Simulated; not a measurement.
# Charge state −2 of V_Zn in ZnS (F-43m), part 2 of 2

Wanted: the geometry of V_Zn at charge −2 in ZnS (F-43m), and the states that it brings. We take a cell of 54 host atoms with 1 Zn taken out.

Plane-wave PAW DFT, r2SCAN; relaxation and single points of a defect supercell at fixed charge in a uniform background.

So far: Set-up; Geometry, r2SCAN.

## 3. Levels and charges at this geometry

Level of this step: plane-wave PAW DFT, r2SCAN; single point of a charged defect supercell on the structure relaxed with r2SCAN; PAW set soft_1.

Defect states can disperse in a cell of this size, so the energy is taken again at a 2×2×2 shifted mesh, on the relaxed structure. This run also reports how far each state near the gap is spread.

The sampling is now a 2×2×2 shifted mesh.

qm2.point/input.yaml

```yaml
crystal:
  checkpoint: "../qm2.relax.run"
  host: checkpoint
total_charge: -2
basis:
  ecutwfc: 500
  xc_grid: 2
hamiltonian:
  xc: r2scan
  pseudopotentials: { kind: paw, paw: { folder: soft_1 } }
kpoints:
  mp_grid: { grid: [2, 2, 2], shift: [0.5, 0.5, 0.5] }
scf:
  occupations: { method: fermi_dirac, width: 0.01 }
  max_iter: 100
output:
  forces: true
  eigenvalues: true
  charged_corrections:
    epsilon: 6.09
    static_epsilon: 9.21
    defect_position: [0.666667, 0.333333, 0.666667]
  eigenstates: { localisation: true }
  populations: true
checkpoint:
  read: "../qm2.relax.run"
  write: "../qm2.point.run"
  compress: false
  write_wavefunctions: false
  write_every: 100000
```

Launch:

```console
> dft run input.yaml --threads 4 --pin off --max-ram 15073MiB --backend cpu --events-out ev --progress --plain --runs-dir out
```

Numbers of over 12 decimals in the logs are rounded to 6 here.

The program printed:

```text
[...]
crystal.checkpoint: the structure is that of <dir>, a `relax` run, at its step 5: its result, under r2scan at a charge of -2 e; 53 atoms read, 0 with a starting moment; crystal.structure_sha256 for this input is
[...]
Crystal: 53 atoms, lattice volume = 1057.178 Å³
Basis set: ecut = 500 eV, 26813 PW (Γ), exchange–correlation on 180×180×180 points (8 copies of the dense FFT grid, shifted against one another)
Bands: 291, of which v1, the nominal top of the filled ones, is band 238 counted from 1 (237 counted from 0)
Symmetry: 1 space group operations
[...]
k-points: 4 of 8 (time reversal used)
[...]
Stability of the state it starts from, as read at its close in the unpolarized treatment: not read negative (Ritz values of 1 − χ₀K, real part plus size of imaginary part, from 1.0 to 1.1, by its mixing steps under no symmetry)
[...]
SCF iter   8: F=-110962.066397 eV  HF=-110962.066397 eV  |F-HF|=2.70e-8  |Δ(HF+E_count)|=   3.65e-8  Δρ=1.95e-6  dr2=2.57e-8  dr2_τ=3.99e-10  ethr=1.17e-11  ⟨swp⟩=5.0  Hψ=3958  notcnv=0
SCF 1 converged in 8 iterations: F = -110962.066397 eV  dr2 = 2.57e-8
[...]
SCF converged after 8 iterations
Free energy (F): -110962.066397 eV
[...]
Internal energy: -110962.066397 eV  (E = F + TS)
E sigma→0 (E₀):  -110962.066397 eV
Fermi energy:    7.047288 eV
[...]
--- Forces (eV/Å), atoms counted from 1 ---
  atom   1  Zn     0.02068646     0.03544370     0.01988223
  atom   2  S     -0.01382915    -0.02722089    -0.01356788
  [... 8 atoms left out ...]
  atom  11  Zn     0.02123613     0.02987676     0.01986187
  [... 10 atoms left out ...]
  atom  22  S     -0.00360681    -0.01333368    -0.01039053
  [... 1 atom left out ...]
  atom  24  S     -0.04200221    -0.04933852     0.08527059
  [... 3 atoms left out ...]
  atom  28  S     -0.04416985     0.07543293    -0.04541938
  atom  29  Zn     0.03185510     0.02702652     0.02091614
  [... 5 atoms left out ...]
  atom  35  Zn     0.03692289     0.01736247     0.01016263
  [... 4 atoms left out ...]
  atom  40  S      0.08630693    -0.04852743    -0.03822477
  atom  41  Zn     0.01989918     0.03176413     0.01666582
  [... 3 atoms left out ...]
  atom  45  Zn     0.01656358     0.02160172     0.03049232
  [... 6 atoms left out ...]
  atom  52  Zn     0.02546047     0.03234387     0.02065270
  [... 1 atom left out ...]
  max |Σ_I F_I| component: 6.12e-4 eV/Å
--- Charged-cell corrections in eV (Makov–Payne, q = -2.000 e, ε = 6.090 of the electrons, 9.210 with the ions) ---
[...]
E_corr1          = +1.340772  (monopole, q²α_M/2εL)
  F Makov-Payne    = n/a  (the rows are of the electrons' constant alone; dft place-levels tells what screens the charge)
[...]
--- Band table (eV) ---
[...]
[... further k-points left out ...]
--- Löwdin populations: 53 sites ---
  site symbol       q [e]
     0     Zn     10.6850
     1      S      7.1502
  [... 8 atoms left out ...]
    10     Zn     10.6886
  [... 10 atoms left out ...]
    21      S      7.1060
  [... 1 atom left out ...]
    23      S      7.1163
  [... 3 atoms left out ...]
    27      S      7.1155
    28     Zn     10.6893
  [... 5 atoms left out ...]
    34     Zn     10.6869
  [... 4 atoms left out ...]
    39      S      7.1159
    40     Zn     10.6891
  [... 3 atoms left out ...]
    44     Zn     10.6892
  [... 6 atoms left out ...]
    51     Zn     10.6887
  [... 1 atom left out ...]
  spilling = 0.010833 (of n_electrons = 476.000000)
```

It took 2.8 min on 4 threads of Arm Neoverse V2, shared host; peak memory 7 GiB; 11 min of CPU time.

The column dr2 measures how far the density is from self-consistency, as an energy; F and HF (Harris–Foulkes) agree once it is small.

Under r2SCAN at a 2×2×2 shifted mesh the largest force component on this structure is 0.09 eV/Å.

From eigenstates.tsv, first k-point; energies on the run's zero. The participation number counts the atoms that a state is spread over, of 53; bands count from 0.

```
spin  band  energy (eV)  occupation  participation  largest share on  share
both   232        4.843        2.00           27.5               S22   0.09
both   233        5.075        2.00           29.5               S28   0.09
both   234        5.076        2.00           29.5               S24   0.08
both   235        5.271        2.00            5.0               S22   0.42
both   236        5.582        2.00            8.3               S28   0.30
both   237        5.583        2.00            8.2               S24   0.24
both   238        8.505        0.00           50.1               Zn1   0.03
both   239        9.196        0.00           44.9               Zn3   0.03
both   240        9.409        0.00           38.8              Zn21   0.07
both   241        9.539        0.00           48.3              Zn31   0.03
both   242        9.540        0.00           48.4               Zn1   0.03
```

Under r2SCAN at the first k-point of a 2×2×2 shifted mesh, the highest filled state is spread over 8 of 53 atoms, and the lowest empty one, 2.92 eV above it, is spread over 50 of 53 atoms.

Löwdin populations of the atoms near the centre, and their excess over far atoms of the same element, which can also hold differences between inequivalent host sites (the log counts sites from 0):

```
atom  distance from the centre (Å)  electrons  excess
 S22                          2.23      7.106  -0.047
 S28                          2.28      7.115  -0.038
 S40                          2.28      7.116  -0.037
 S24                          2.29      7.116  -0.037
Zn45                          3.73     10.689   0.005
Zn29                          3.73     10.689   0.005
Zn41                          3.73     10.689   0.005
Zn52                          3.74     10.689   0.004
```

From the caveats of place-levels on the r2SCAN run of this state at a 2×2×2 shifted mesh, each cut to its opening words:

- charge −2: it parts from the run at its places by a charge that spreads by about 2.3 Å along one vector (1.6 Å or more is wide), by its potential at epsilon 6.09, taken [...]
- charge −2: its alignment with the host at atomic sites is doubtful: the mean over the far sites moves by +0.0857 eV from their farther parts to their nearer, more than [...]

## 4. Results

```
charge                                                                 : −2
total moment                                                           : none, the run has no spin polarisation
energy gained in the first finished relaxation of this state as set up : 1.04 eV, from the randomly displaced start
largest displacement from the ideal sites                              : 0.11 Å
atoms nearest to the centre                                            : S 2.23, S 2.28, S 2.28, S 2.29, Zn 3.73, Zn 3.73, Zn 3.73, Zn 3.74, Zn 3.74, Zn 3.74, Zn 3.74, Zn 3.74, Zn 3.74, Zn 3.75 Å
highest filled state at the first k-point                              : spread over 8 of 53 atoms
lowest empty state at the first k-point                                : 2.92 eV above it, spread over 50 of 53 atoms
```

In words: At charge −2 the cell relaxes by 1.04 eV from its start (a figure that depends in part on that start) in its first finished relaxation; after the last one (r2SCAN) atoms stand up to 0.11 Å from the ideal sites; at the first k-point the highest filled state is spread over 8 of 53 atoms and the lowest empty one lies 2.92 eV above it. place-levels (r2SCAN) holds charge −2 at 0 μB, and puts (−1/−2) at 0.68 eV above the valence top, with a gap of 2.70 eV. The energy fell by 1.040 eV from the randomly displaced start; against the sites as typed, Zn45 ends farthest off, by 0.11 Å, once the mean shift is taken out. Against a neutral run at the same places, place-levels reads the difference in charge as wide (2.35 Å where it is widest against the cell, wide from 1.62 Å); the carrier so read can be that of either run. Keep in mind: r2SCAN makes the gap too small and tends to spread out bound carriers.

[Logs are printed without paths, hosts, clocks, repeated set-up lines and the standing remarks that a program may print on its own settings, such as how far it seeks lower states.]

[Hosts, paths, dates, database ids (printed as entryN), source tags and the programs' standing remarks are cut or masked in the printed files.]

[A defect's name tells the site on which it was built; relaxed atoms can leave that site.]

[For some hosts the program warned that the k-mesh of the response run may be too coarse for force constants and the static dielectric constant; such warnings are not shown here.]
